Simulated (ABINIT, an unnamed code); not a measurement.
**A GW chain in ABINIT: GeS (Pnma)**

Aim: the G0W0 gap of GeS (Pnma) on PBE, step by step.

Program: ABINIT 10.8.3. Level of theory: PBE and many-body steps on it, plane waves. Results are calculated unless marked as measured.

**What was measured.**

- Gap 1.78 eV: optical gap: neutral exciton X, direct transition at Gamma, polarized along armchair; exciton binding not added; photoluminescence and reflectance contrast; 5 K; bulk crystal (“Anisotropic Optical and Vibrational Properties of GeS”, 2021, pmc:8624986).

- Gap 1.778 eV: optical gap: free neutral exciton (X) energy extrapolated to 0 K, armchair polarized, from PL; temperature-dependent photoluminescence, O'Donnell fit; 0 K; bulk crystal (about 50 nm thick flake encapsulated in h-BN) (“Optical properties of orthorhombic germanium sulfide: Unveiling the Anisotropic Nature of Wannier Exciton”, 2023, arxiv:2305.00174).

### Step 1. The structure

It takes space group Pnma (No. 62, orthorhombic). The conventional cell has a = 10.481 Å, b = 3.646 Å, c = 4.299 Å, α = 90.00°, β = 90.00°, γ = 90.00°. Nearest to Ge lie 3 S at 2.44 to 2.45 Å. S has 3 Ge at 2.44 to 2.45 Å nearest. Farther neighbours and most contacts between anions are not listed.

The cell and positions come from the Crystallography Open Database and are kept as given unless a step says otherwise.

### Step 2. Ground state

This step: ABINIT 10.8.3; DFT, PBE, plane waves, norm-conserving pseudopotentials.

The ground-state density comes first.

File run.abi:

```
acell 3*1.0 Angstrom
rprim 
  10.481000000000 0.000000000000 0.000000000000
  0.000000000000 3.646000000000 0.000000000000
  0.000000000000 0.000000000000 4.299000000000
ntypat 2
znucl 32 16
natom 8
typat 1 1 1 1 2 2 2 2
xred 
  0.122100000000 0.250000000000 0.127700000000
  0.377900000000 0.750000000000 0.627700000000
  0.622100000000 0.250000000000 0.372300000000
  0.877900000000 0.750000000000 0.872300000000
  0.849500000000 0.250000000000 0.502300000000
  0.650500000000 0.750000000000 0.002300000000
  0.349500000000 0.250000000000 0.997700000000
  0.150500000000 0.750000000000 0.497700000000
pp_dirpath "pseudos"
pseudos "Ge.upf, S.upf"
ecut 56
ngkpt 2 4 4
nshiftk 1
shiftk 0 0 0
kptopt 1
chksymbreak 0
nband 64
occopt 1
tolvrs 1e-08
nstep 60
prtwf 0
optforces 0
optstress 0
indata_prefix "in"
outdata_prefix "out"
tmpdata_prefix "tmp"
```

On the command line:

```console
$ OMP_NUM_THREADS=1 mpirun -n 16 abinit run.abi > log
```

Numbers of over 12 decimals in the logs are rounded to 6 here.

The program printed:

```text
.Version 10.8.3 of ABINIT. v10.8.2 released Aug 2026.

 Symmetries : space group Pn m a (# 62); Bravais oP (primitive ortho.)
================================================================================
 Values of the parameters that define the memory need of the present run
     intxc =       0    ionmov =       0      iscf =       7    lmnmax =       6
     lnmax =       6     mgfft =     135  mpssoang =       3    mqgrid =    6673
     natom =       8  nloc_mem =       1    nspden =       1   nspinor =       1
    nsppol =       1      nsym =       8    n1xccc =    2501    ntypat =       2
    occopt =       1   xclevel =       2
-    mband =          64        mffmem =           1         mkmem =           2
       mpw =       22222          nfft =      388800          nkpt =          18
================================================================================
  Rough estimation (10% accuracy) of disk space for files :
================================================================================

--------------------------------------------------------------------------------
------------- Echo of variables that govern the present computation ------------
--------------------------------------------------------------------------------
 -outvars: echo values of preprocessed input variables --------
            acell      1.8897261259E+00  1.8897261259E+00  1.8897261259E+00 Bohr

      chksymbreak           0
             ecut      5.60000000E+01 Hartree
-          fftalg         312

              ixc     -101130
              kpt      0.00000000E+00  0.00000000E+00  0.00000000E+00
                       5.00000000E-01  0.00000000E+00  0.00000000E+00
                       0.00000000E+00  2.50000000E-01  0.00000000E+00
                       5.00000000E-01  2.50000000E-01  0.00000000E+00
                       0.00000000E+00  5.00000000E-01  0.00000000E+00
                       5.00000000E-01  5.00000000E-01  0.00000000E+00
                       0.00000000E+00  0.00000000E+00  2.50000000E-01
                       5.00000000E-01  0.00000000E+00  2.50000000E-01
                       0.00000000E+00  2.50000000E-01  2.50000000E-01
   [... 7 further rows ...]
                       0.00000000E+00  5.00000000E-01  5.00000000E-01
                       5.00000000E-01  5.00000000E-01  5.00000000E-01
         kptrlatt        2    0    0      0    4    0      0    0    4
          kptrlen      2.75597658E+01
P           mkmem           2
            natom           8
            nband          64
            ngfft         135      48      60
             nkpt          18
            nstep          60
             nsym           8
           ntypat           2
              occ      2.000000  2.000000  2.000000  2.000000  2.000000  2.000000
                       2.000000  2.000000  2.000000  2.000000  2.000000  2.000000
                       2.000000  2.000000  2.000000  2.000000  2.000000  2.000000
                       2.000000  2.000000  2.000000  2.000000  2.000000  2.000000
                       2.000000  2.000000  2.000000  2.000000  2.000000  2.000000
                       2.000000  2.000000  2.000000  2.000000  2.000000  2.000000
                       2.000000  2.000000  2.000000  2.000000  2.000000  2.000000
                       2.000000  2.000000  2.000000  2.000000  2.000000  2.000000
                       2.000000  2.000000  2.000000  2.000000  2.000000  2.000000
                       2.000000  2.000000  0.000000  0.000000  0.000000  0.000000
                       0.000000  0.000000  0.000000  0.000000
        optforces           0
        optstress           0
            prtwf           0
            rprim      1.0481000000E+01  0.0000000000E+00  0.0000000000E+00
[...]
spgroup          62

           tolvrs      1.00000000E-08

             xred      1.2210000000E-01  2.5000000000E-01  1.2770000000E-01
[...]
znucl       32.00000   16.00000

================================================================================

 chkinp: Checking input parameters for consistency.

================================================================================
== DATASET  1 ==================================================================
-   mpi_nproc: 16, omp_nthreads: 1 (-1 if OMP is not activated)
-    --> not optimal distribution: autoparal keyword recommended in input file <--

--- !DatasetInfo
iteration_state: {dtset: 1, }
dimensions: {natom: 8, nkpt: 18, mband: 64, nsppol: 1, nspinor: 1, nspden: 1, mpw: 22222, }
cutoff_energies: {ecut:  56.0, pawecutdg:  -1.0, }
electrons: {nelect:   1.12000000E+02, charge:   0.00000000E+00, occopt:   1.00000000E+00, tsmear:   1.00000000E-02, }

 Real(R)+Recip(G) space primitive vectors, cartesian coordinates (Bohr,Bohr^-1):
 R(1)= 19.8062195  0.0000000  0.0000000  G(1)=  0.0504892  0.0000000  0.0000000
 R(2)=  0.0000000  6.8899415  0.0000000  G(2)=  0.0000000  0.1451391  0.0000000
 R(3)=  0.0000000  0.0000000  8.1239326  G(3)=  0.0000000  0.0000000  0.1230931
 Unit cell volume ucvol=  1.1086218E+03 bohr^3
 Angles (23,13,12)=  9.00000000E+01  9.00000000E+01  9.00000000E+01 degrees

 getcut: wavevector=  0.0000  0.0000  0.0000  ngfft= 135  48  60
         ecut(hartree)=     56.000   => boxcut(ratio)=   2.00837

[...]
--- l  ekb(1:nproj) -->
[...]
pspatm: atomic psp has been read  and splines computed

   1.42068506E+04                                ecore*ucvol(ha*bohr**3)
--------------------------------------------------------------------------------

_setup2: Arith. and geom. avg. npw (full set) are   22195.031   22195.023

================================================================================

--- !BeginCycle
iteration_state: {dtset: 1, }
solver: {iscf: 7, nstep: 60, nline: 4, wfoptalg: 0, }
tolerances: {tolvrs: 1.00E-08, }

     iter   Etot(hartree)      deltaE(h)  residm     vres2
 ETOT  1  -1144.0342265840    -1.144E+03 8.444E-01 2.518E+04
 ETOT  2  -1155.1243783946    -1.109E+01 1.450E-01 6.438E+04
 ETOT  3  -1161.9178496071    -6.793E+00 5.001E-02 5.405E+03
 ETOT  4  -1162.2594765393    -3.416E-01 9.704E-02 3.434E+03
 ETOT  5  -1162.4986926286    -2.392E-01 3.167E-02 1.456E+03
 ETOT  6  -1162.5861049689    -8.741E-02 5.712E-03 7.331E+02
 ETOT  7  -1162.6584362534    -7.233E-02 3.011E-03 1.148E+02
 ETOT  8  -1162.6716211127    -1.318E-02 7.674E-03 1.986E+00
 ETOT  9  -1162.6718380079    -2.169E-04 3.713E-03 2.912E-02
 ETOT 10  -1162.6718422682    -4.260E-06 2.746E-03 1.131E-04
 ETOT 11  -1162.6718422783    -1.003E-08 4.841E-04 1.033E-05
 ETOT 12  -1162.6718422791    -8.697E-10 2.759E-04 9.886E-07
 ETOT 13  -1162.6718422793    -1.278E-10 1.038E-04 1.656E-08
 ETOT 14  -1162.6718422792     1.182E-11 7.609E-05 5.315E-10

 At SCF step   14       vres2   =  5.32E-10 < tolvrs=  1.00E-08 =>converged.

--- !ResultsGS
iteration_state: {dtset: 1, }
comment   : Summary of ground state results
lattice_vectors:
- [ 19.8062195,   0.0000000,   0.0000000, ]
- [  0.0000000,   6.8899415,   0.0000000, ]
- [  0.0000000,   0.0000000,   8.1239326, ]
lattice_lengths: [  19.80622,    6.88994,    8.12393, ]
lattice_angles: [ 90.000,  90.000,  90.000, ] # degrees, (23, 13, 12)
lattice_volume:   1.1086218E+03
convergence: {deltae:  1.182E-11, res2:  5.315E-10, residm:  7.609E-05, diffor:  0.000E+00, }
etotal    :  -1.16267184E+03
entropy   :   0.00000000E+00
fermie    :   1.99302832E-01
cartesian_stress_tensor: null
pressure_GPa: null
xred      :
- [  1.2210E-01,   2.5000E-01,   1.2770E-01, Ge]
- [  3.7790E-01,   7.5000E-01,   6.2770E-01, Ge]
- [  6.2210E-01,   2.5000E-01,   3.7230E-01, Ge]
- [  8.7790E-01,   7.5000E-01,   8.7230E-01, Ge]
- [  8.4950E-01,   2.5000E-01,   5.0230E-01,  S]
- [  6.5050E-01,   7.5000E-01,   2.3000E-03,  S]
- [  3.4950E-01,   2.5000E-01,   9.9770E-01,  S]
- [  1.5050E-01,   7.5000E-01,   4.9770E-01,  S]
cartesian_forces: null
force_length_stats: {min: null, max: null, mean: null, }

 Integrated electronic density in atomic spheres:
 ------------------------------------------------
 Atom  Sphere_radius  Integrated_density
[...]
================================================================================

 ----iterations are completed or convergence reached----

 Mean square residual over all n,k,spin=   25.033E-08; max=  76.088E-06
 reduced coordinates (array xred) for    8 atoms
[...]
0.877900000000      0.750000000000      0.872300000000
       0.849500000000      0.250000000000      0.502300000000
       0.650500000000      0.750000000000      0.002300000000
       0.349500000000      0.250000000000      0.997700000000
       0.150500000000      0.750000000000      0.497700000000
 rms dE/dt=  0.0000E+00; max dE/dt=  0.0000E+00; dE/dt below (all hartree)
    1       0.000000000000      0.000000000000      0.000000000000
    2       0.000000000000      0.000000000000      0.000000000000
    3       0.000000000000      0.000000000000      0.000000000000
    4       0.000000000000      0.000000000000      0.000000000000
    5       0.000000000000      0.000000000000      0.000000000000
    6       0.000000000000      0.000000000000      0.000000000000
    7       0.000000000000      0.000000000000      0.000000000000
    8       0.000000000000      0.000000000000      0.000000000000

 cartesian coordinates (angstrom) at end:
    1      1.279730     0.911500     0.548982
    2      3.960770     2.734500     2.698482
    3      6.520230     0.911500     1.600518
    4      9.201270     2.734500     3.750018
    5      8.903609     0.911500     2.159388
    6      6.817890     2.734500     0.0098877
    7      3.663110     0.911500     4.289112
    8      1.577390     2.734500     2.139612
 length scales=  1.889726125908  1.889726125908  1.889726125908 bohr
              =  1.000000000000  1.000000000000  1.000000000000 angstroms
 prteigrs : about to open file out_EIG
 Fermi (or HOMO) energy (hartree) =   0.19930   Average Vxc (hartree)=  -0.37526
 Eigenvalues (hartree) for nkpt=  18  k points:
 kpt#   1, nband= 64, wtk=  0.03125, kpt=  0.0000  0.0000  0.0000 (reduced coord)
  -5.81063   -5.81063   -5.81063   -5.81063   -3.86853   -3.86853   -3.86853   -3.86853
  -3.86820   -3.86820   -3.86820   -3.86820   -3.86655   -3.86655   -3.86655   -3.86655
  -0.69847   -0.69836   -0.69819   -0.69812   -0.69804   -0.69798   -0.69797   -0.69792
  -0.69686   -0.69684   -0.69661   -0.69659   -0.69656   -0.69648   -0.69597   -0.69584
  -0.69584   -0.69583   -0.69566   -0.69565   -0.33785   -0.32372   -0.27878   -0.25494
  -0.09595   -0.07289   -0.01356    0.01101    0.02009    0.04973    0.05947    0.06802
   0.07115    0.08517    0.11823    0.12356    0.13827    0.16813    0.16843    0.19930
   0.24085    0.29428    0.30193    0.31183    0.31564    0.32459    0.34494    0.37290
 prteigrs : prtvol=0 or 1, do not print more k-points.

--- !EnergyTerms
iteration_state     : {dtset: 1, }
comment             : Components of total free energy in Hartree
kinetic             :  5.50654190764269E+02
hartree             :  5.12948092819238E+02
xc                  : -1.22624842739598E+02
Ewald energy        : -5.08470823781439E+02
psp_core            :  1.28148752367402E+01
local_psp           : -1.32589613312544E+03
non_local_psp       : -2.82097201453005E+02
total_energy        : -1.16267184227924E+03
total_energy_eV     : -3.16379125775867E+04
band_energy         : -1.67674787928581E+02

== END DATASET(S) ==============================================================
================================================================================

 -outvars: echo values of variables after computation  --------
           etotal     -1.1626718423E+03
            nband          64
             nkpt          18
          spgroup          62
 [... the other variables as echoed above ...]

 Calculation completed.
```

Wall time 3.4 min (16 MPI ranks of Arm Neoverse V1, shared host); peak memory 3 GiB.

Numbers from this step:

| Property | Result |
| --- | --- |
| total energy | -31637.9126 eV |
| gap | 1.131 eV |
| k of the valence top | 0, 0, 0 |
| k of the conduction bottom | 0, 0, 0 |
| least direct gap | 1.131 eV |

The gap is direct, at Γ.

(Part 1 of 3 ends here.)

[Paths, hosts, dates, memory and timing lines, banners, echoed tables and standing remarks are left out of the program output.]

[Logs are printed without paths, hosts, clocks, repeated set-up lines and the standing remarks that a program may print on its own settings, such as how far it seeks lower states.]

[Runs of the session that timed out or met a known fault of the program may be left out.]

[Hosts, paths, dates, database ids (printed as entryN), source tags and the programs' standing remarks are cut or masked in the printed files.]

[G0W0 gaps are taken among the corrected bands and points alone; a level outside them can change the order at an edge.]

[Where the unnamed code stands beside ABINIT at settings called matched, ABINIT's density can come from a denser mesh and the files from another edition; pairs whose starting gaps differed by over 0.03 eV were left out, so agreement reads better than it is.]
